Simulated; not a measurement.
# K_i (4-fold void) in K2PtC2 (P-3m1), charge −1, part 2 of 2

How does the lattice of K2PtC2 (P-3m1) respond to K_i (4-fold void) at charge −1, and which states lie at the filling edge? The model is a cell of 40 host atoms with 1 K put in.

Plane-wave PAW DFT, LDA; relaxation and single points of a defect supercell at fixed charge in a uniform background.

So far: Set-up; Geometry, LDA.

## Step 3: Single point

Level of this step: plane-wave PAW DFT, LDA; single point of a charged defect supercell on the structure relaxed with LDA.

This run also reports how far each state near the gap is spread.

Input file qm1.point/input.yaml:

```yaml
crystal:
  checkpoint: "../qm1.relax.run"
  host: checkpoint
total_charge: -1
basis:
  ecutwfc: 420
  xc_grid: 2
hamiltonian:
  xc: lda
kpoints:
  mp_grid: { grid: [1, 1, 1], shift: [0.25, 0.25, 0.25] }
scf:
  occupations: { method: fixed }
  max_iter: 100
output:
  forces: true
  eigenvalues: true
  charged_corrections:
    epsilon: [3.57, 3.57, 16.94]
    static_epsilon: [5.69, 5.69, 25.27]
    defect_position: [0.347501, 0.240046, 0.344472]
  eigenstates: { localisation: true }
  populations: true
  band_densities: [{ bands: [v1, v1] }, { bands: [c1, c1] }]
  write_density: true
  write_potential: true
  volumetric_format: npy
checkpoint:
  write: "../qm1.point.run"
  compress: false
  write_wavefunctions: false
  write_every: 100000
```

Launch:

```console
$ dft run input.yaml --threads 2 --pin off --max-ram 3768MiB --backend cpu --events-out ev --progress --plain --runs-dir out
```

Numbers of over 12 decimals in the logs are rounded to 6 here.

The program printed:

```text
[...]
crystal.checkpoint: the structure is that of <dir>, a `relax` run, at its step 9: its result, under lda at a charge of -1 e; 41 atoms read, 0 with a starting moment; no density is read with it (checkpoint.read); crystal.structure_sha256 for this input is
[...]
Crystal: 41 atoms, lattice volume = 883.649 Å³
Basis set: ecut = 420 eV, 17219 PW (Γ), exchange–correlation on 144×144×144 points (8 copies of the dense FFT grid, shifted against one another)
Bands: 222, of which v1, the nominal top of the filled ones, is band 181 counted from 1 (180 counted from 0)
Symmetry: 1 space group operations
[...]
k-points: 1
[...]
SCF iter   1: F=—  HF=-127278.002148 eV  |F-HF|=—  |Δ(HF+E_count)|=         —  Δρ=1.60e-2  dr2=4.28e0  ethr=1.77e-3  ⟨swp⟩=5.0  Hψ=696  notcnv=0  defer=39
[...]
SCF iter  15: F=-127277.016090 eV  HF=-127277.016090 eV  |F-HF|=2.26e-8  |Δ(HF+E_count)|=   6.13e-9  Δρ=8.86e-7  dr2=2.95e-8  ethr=2.76e-11  ⟨swp⟩=6.0  Hψ=1132  notcnv=0
SCF 1 converged in 15 iterations: F = -127277.016090 eV  dr2 = 2.95e-8
[...]
SCF converged after 15 iterations
Free energy (F): -127277.016090 eV
[...]
Internal energy: -127277.016090 eV  (E = F + TS)
E sigma→0 (E₀):  -127277.016090 eV
Fermi energy:    7.980821 eV
[...]
--- Forces (eV/Å), atoms counted from 1 ---
  atom   1  K      0.00074196    -0.00458260    -0.00137391
  atom   2  K      0.00208574    -0.00289630     0.00202820
  atom   3  Pt     0.00449129     0.00849914     0.00024342
  atom   4  C      0.00305096     0.00232984     0.00162350
  [... 2 atoms left out ...]
  atom   7  K     -0.00056884    -0.00522919    -0.00202422
  [... 13 atoms left out ...]
  atom  21  K     -0.00063033    -0.00418833    -0.00284480
  [... 11 atoms left out ...]
  atom  33  Pt    -0.00173206    -0.00035511    -0.00153480
  atom  34  C      0.00345855     0.00122165     0.00379321
  [... 5 atoms left out ...]
  atom  40  C     -0.00574886     0.00096496    -0.00665681
  atom  41  K     -0.00041422    -0.00502715    -0.00252039
  max |Σ_I F_I| component: 3.15e-5 eV/Å
[...]
F Makov-Payne    = n/a  (the rows are of the electrons' constant alone; dft place-levels tells what screens the charge)
[...]
--- Band table (eV) ---
[...]
--- Löwdin populations: 41 sites ---
  site symbol       q [e]
     0      K      8.2794
     1      K      8.2498
     2     Pt     18.0688
     3      C      4.6330
  [... 2 atoms left out ...]
     6      K      8.3321
  [... 13 atoms left out ...]
    20      K      8.2736
  [... 11 atoms left out ...]
    32     Pt     18.0651
    33      C      4.6338
  [... 5 atoms left out ...]
    39      C      4.6183
    40      K      8.2829
  spilling = 0.006025 (of n_electrons = 362.000000)
--- Band densities, each state counted as filled ---
  window                                       electrons  max residual (eV)  cut levels
  bands: [v1, v1]                               2.000000            9.8e-10           0
  bands: [c1, c1]                               2.000000             6.3e-6           0
```

It took 35 s on 2 threads of Arm Neoverse V2, shared host; peak memory 1.2 GiB.

States next to the filling edge at the first k-point, on the run's own zero (eigenstates.tsv). The participation number counts the atoms that a state is spread over, of 41; bands count from 0.

| spin | band | energy (eV) | occupation | participation | largest share on | share |
| --- | --- | --- | --- | --- | --- | --- |
| both | 175 | 5.795 | 2.00 | 15.7 | Pt8 | 0.12 |
| both | 176 | 5.843 | 2.00 | 17.7 | Pt23 | 0.12 |
| both | 177 | 5.866 | 2.00 | 21.9 | Pt18 | 0.07 |
| both | 178 | 5.902 | 2.00 | 14.3 | Pt33 | 0.12 |
| both | 179 | 5.912 | 2.00 | 12.9 | Pt23 | 0.13 |
| both | 180 | 7.981 | 2.00 | 35.9 | Pt23 | 0.05 |
| both | 181 | 8.023 | 0.00 | 31.5 | Pt18 | 0.06 |
| both | 182 | 8.079 | 0.00 | 34.0 | Pt28 | 0.06 |
| both | 183 | 8.335 | 0.00 | 24.3 | Pt3 | 0.08 |
| both | 184 | 8.415 | 0.00 | 22.8 | Pt18 | 0.08 |
| both | 185 | 8.703 | 0.00 | 34.6 | Pt18 | 0.05 |

Under LDA at one point at (¼, ¼, ¼), the highest filled state is spread over 36 of 41 atoms, and the lowest empty one, 0.04 eV above it, is spread over 32 of 41 atoms.

Löwdin populations of the atoms near the centre, and their excess over far atoms of the same element, which can also hold differences between inequivalent host sites (the log counts sites from 0):

| atom | distance from the centre (Å) | electrons | excess |
| --- | --- | --- | --- |
| K41 | 0.69 | 8.283 | -0.034 |
| C34 | 2.43 | 4.634 | 0.011 |
| Pt33 | 2.45 | 18.065 | -0.011 |
| K1 | 2.61 | 8.279 | -0.037 |
| K21 | 3.06 | 8.274 | -0.043 |
| K2 | 3.08 | 8.250 | -0.067 |
| C40 | 3.15 | 4.618 | -0.005 |
| C4 | 3.18 | 4.633 | 0.010 |

Smooth density of the highest filled band in the bc plane at fractional x = 0.348, through the centre, with atoms of K within 0.45 Å of it.

Values in units of 1e-3 Å⁻³, 13 rows by 16 columns, each cell a mean:
```
1.9 1.8 1.0 0.5 0.5 0.2 0.1 0.5 0.9 1.1 0.9 0.5 0.3 0.3 0.6 1.6
4.5 3.8 2.2 0.7 0.2 0.1 0.2 1.3 2.7 3.0 2.4 1.7 1.2 0.9 1.3 3.2
5.9 4.7 2.0 0.6 0.2 0.1 0.5 2.6 4.5 4.3 3.0 2.1 1.6 1.2 1.6 3.9
5.2 2.4 2.3 3.1 0.3 0.1 0.7 2.9 4.3 3.0 1.1 0.9 0.9 1.1 2.0 4.4
2.8 0.8 4.2 4.0 1.1 0.3 0.6 2.0 2.4 0.9 6.5 6.4 0.5 0.8 1.5 2.8
2.3 1.0 0.4 0.8 0.9 0.3 0.3 1.0 0.8 0.4 1.6 1.3 0.5 0.4 1.3 2.6
1.7 1.1 0.4 0.4 0.4 0.1 0.1 0.4 0.3 0.5 0.7 0.3 0.1 0.1 0.5 1.5
2.1 1.2 2.8 5.0 1.4 0.3 0.3 0.9 1.9 2.5 2.4 1.7 1.1 0.7 0.9 2.1
5.2 2.0 3.7 3.1 0.9 0.6 0.3 2.0 4.3 4.9 4.1 3.0 2.2 1.6 2.2 4.5
8.2 5.1 1.2 1.1 1.5 0.8 0.4 2.7 5.4 5.2 3.3 2.1 2.0 2.0 2.9 6.1
6.7 4.7 1.6 1.2 1.1 0.4 0.4 2.3 3.7 2.0 3.7 4.4 0.9 1.6 2.7 5.2
3.7 2.0 1.8 3.9 0.5 0.1 0.4 1.5 1.5 1.0 6.7 4.5 0.5 0.8 1.8 3.4
1.0 0.5 1.8 4.8 1.6 0.3 0.3 0.7 0.4 0.3 0.9 0.5 0.3 0.2 0.7 1.4
```
Columns run along b (9.9 Å), rows up along c (10.3 Å). Atoms in or near the plane, at fractional coordinates: K at (0.17, 0.05), K at (0.17, 0.66), K at (0.67, 0.11), K at (0.68, 0.61), K at (0.17, 0.37).

Smooth density of the lowest empty band in the bc plane at fractional x = 0.348, through the centre, with atoms of K within 0.45 Å of it.

Values in units of 1e-3 Å⁻³, 13 rows by 16 columns, each cell a mean:
```
0.4 0.4 0.3 0.4 0.8 1.3 1.8 1.1 0.3 0.3 0.5 0.6 0.6 0.3 0.2 0.4
1.0 0.8 0.6 0.5 1.4 3.0 4.2 3.2 1.9 1.4 1.2 1.1 0.9 0.7 0.5 0.8
1.6 1.2 0.6 0.5 1.8 4.1 5.5 4.7 3.3 2.2 1.5 1.0 0.8 0.6 0.7 1.3
1.5 1.2 0.6 2.1 1.6 4.3 6.4 5.7 3.8 2.0 0.7 0.3 0.4 0.5 0.9 1.6
0.6 1.2 2.1 3.1 0.9 3.1 4.9 4.5 2.8 0.9 3.7 2.0 0.5 0.3 0.5 0.6
0.2 0.1 0.1 0.4 1.0 2.3 3.5 2.9 1.3 0.2 0.5 1.9 0.9 0.1 0.2 0.4
0.8 0.5 0.1 0.4 0.6 0.9 1.3 0.9 0.2 0.1 0.2 0.5 0.4 0.1 0.2 0.6
1.1 2.0 2.0 2.8 0.5 1.9 3.3 2.3 0.9 0.6 0.8 0.9 0.9 0.6 0.3 0.6
0.9 0.7 1.5 1.4 2.3 5.1 6.0 4.1 2.2 1.5 1.2 1.2 1.2 1.0 0.9 1.0
1.6 0.6 0.1 0.8 3.5 6.3 7.0 5.1 3.0 1.6 0.9 0.7 0.9 0.9 1.4 2.1
1.2 0.5 0.1 0.8 2.7 5.0 6.2 5.2 2.9 1.1 1.8 0.9 0.4 0.7 1.1 1.5
0.7 0.3 0.8 1.8 1.4 2.9 4.1 3.6 1.9 0.4 1.9 2.5 1.0 0.4 0.5 0.7
0.2 0.5 1.6 1.8 0.5 0.9 1.8 1.6 0.6 0.1 0.1 0.8 0.4 0.1 0.1 0.3
```
Columns run along b (9.9 Å), rows up along c (10.3 Å). Atoms in or near the plane, at fractional coordinates: K at (0.17, 0.05), K at (0.17, 0.66), K at (0.67, 0.11), K at (0.68, 0.61), K at (0.17, 0.37).

Electrostatic potential energy in the bc plane at fractional x = 0.348, through the centre, with atoms of K within 0.45 Å of it. With pseudopotentials it is smooth inside the atoms' cores, unlike the true potential.

Ten even steps from '_' (-38 eV) to '@' (10 eV), each cell a mean:
```
@@@@@@%%****##%%@@@@@@@@@@@@@@@@@@@@@@@@@@@@@@@@@@@@@@@@
@@@@@@@@%%%%@@@@@@@@@@@@@@@@@@@@@@@@@@@@@@@@@@@@@@@@@@@@
@@@@@@@@@@@@@@@@@@@@@@@@@@@@@@@@@@@@@@@@@@@@@@@@@@@@@@@@
@@@@@@@@@@@@@@@@@@@@@@@@@@@@@@@@@@@@@@@@@@@@@@@@@@@@@@@@
@@@@@@@@@@@@@@@@@@@@@@@@@@@@@@@@@@@@@@@@@@@@@@@@@@@@@@@@
@@@@@@%%%%##%%@@@@@@@@@@@@@@@@@@@@@@@@@@@@@@@@@@@@@@@@@@
@@@@%%**--::==##@@@@@@@@@@@@@@@@@@@@%%%%%%@@@@@@@@@@@@@@
@@@@##--______++%%@@@@@@@@@@@@@@%%**==--++##@@@@@@@@@@@@
@@@@##==____..++%%@@@@@@@@@@@@@@##--____..++%%@@@@@@@@@@
@@@@%%##==--++##@@@@@@@@@@@@@@@@##--____..++%%@@@@@@@@@@
@@@@@@%%%%%%%%@@@@@@@@@@@@@@@@@@%%**--::==##@@@@@@@@@@@@
@@@@@@@@%%%%%%@@@@@@@@@@@@@@@@@@@@%%%%##%%@@@@@@@@@@@@@@
@@@@@@%%####%%%%@@@@@@@@@@@@@@@@@@@@@@@@@@@@@@@@@@@@@@@@
@@@@%%**--::==##@@@@@@@@@@@@@@@@@@@@@@@@@@@@@@@@@@@@@@@@
@@@@##--____..++%%@@@@@@@@@@@@@@@@@@@@@@@@@@@@@@@@@@@@@@
@@@@##--____..++%%@@@@@@@@@@@@@@@@@@@@@@@@@@@@@@@@@@@@@@
@@@@%%**----++##@@@@@@@@@@@@@@@@@@@@@@@@@@@@@@@@@@@@@@@@
@@@@@@%%%%%%%%@@@@@@@@@@@@@@@@@@@@@@@@@@@@@@@@@@@@@@@@@@
@@@@@@@@@@@@@@@@@@@@@@@@@@@@@@@@@@@@%%%%%%@@@@@@@@@@@@@@
@@@@@@@@%%%%@@@@@@@@@@@@@@@@@@@@%%##====++%%@@@@@@@@@@@@
@@@@@@%%****##%%@@@@@@@@@@@@@@@@##--____..**%%@@@@@@@@@@
@@@@%%==..__::**%%@@@@@@@@@@@@@@##::____..++%%@@@@@@@@@@
@@@@##::______++%%@@@@@@@@@@@@@@%%++::::==##@@@@@@@@@@@@
@@@@%%==..__::**%%@@@@@@@@@@@@@@@@%%####%%@@@@@@@@@@@@@@
```
Columns run along b (9.9 Å; values clipped at the 3rd and 97th percentile), rows up along c (10.3 Å). Atoms in or near the plane, at fractional coordinates: K at (0.17, 0.05), K at (0.17, 0.66), K at (0.67, 0.11), K at (0.68, 0.61), K at (0.17, 0.37).

From the caveats of place-levels on the LDA run of this state at one point at (¼, ¼, ¼), each cut to its opening words:

- charge −1: how wide its charge is, is not read beside other atoms or cores, and a band state would take no correction
- charge −1: a band-filling correction moves a carrier to the host's band edge, which changes its energy by -1.469 eV
- charge −1: its displacements don't fall off away from the defect: farther atoms stand 0.096 Å off the host's places

## Step 4: Summary of results

```yaml
charge: −1
total_moment: none, the run has no spin polarisation
energy_gained_in_the_first_finished_relaxation_of_this_state_as_set_up: 2.75 eV, from the start as set up
largest_displacement_from_the_places_given_at_the_start: 0.70 Å
neighbours_of_k41: C 2.88, C 2.93, C 2.93, K 3.03, K 3.03, K 3.06, Pt 3.07, K 3.07, Pt 3.09, Pt 3.10 Å
highest_filled_state_at_the_first_k_point: spread over 36 of 41 atoms
lowest_empty_state_at_the_first_k_point: 0.04 eV above it, spread over 32 of 41 atoms
```

In words: At charge −1 the cell relaxes by 2.75 eV from its start (a figure that depends in part on that start) in its first finished relaxation; after the last one (LDA) atoms stand up to 0.70 Å from the places given at the start; at the first k-point the highest filled state is spread over 36 of 41 atoms and the lowest empty one lies 0.04 eV above it. place-levels (LDA) holds charge −1 at 0 μB, and puts (0/−1) at 0.93 eV (with band filling) above the valence top, with a gap of 0.90 eV. The energy fell by 2.747 eV from the randomly displaced start; against the sites as typed, K41 ends farthest off, by 0.70 Å, once the mean shift is taken out. K41 ends 0.69 Å from where it was put, so the defect's name tells the start alone. Under LDA at one point at (¼, ¼, ¼), the place-levels run that reads this state adds a band-filling term of -1.47 eV, which it does where it finds carriers beyond a band edge of the host. Keep in mind: one k-point off the zone centre stands for the whole zone; LDA makes the gap too small and tends to spread out bound carriers; spin–orbit coupling, which can matter with heavy atoms, is left out.

[Logs are printed without paths, hosts, clocks, repeated set-up lines and the standing remarks that a program may print on its own settings, such as how far it seeks lower states.]

[Hosts, paths, dates, database ids (printed as entryN), source tags and the programs' standing remarks are cut or masked in the printed files.]

[A defect's name tells the site on which it was built; relaxed atoms can leave that site.]

[For some hosts the program warned that the k-mesh of the response run may be too coarse for force constants and the static dielectric constant; such warnings are not shown here.]
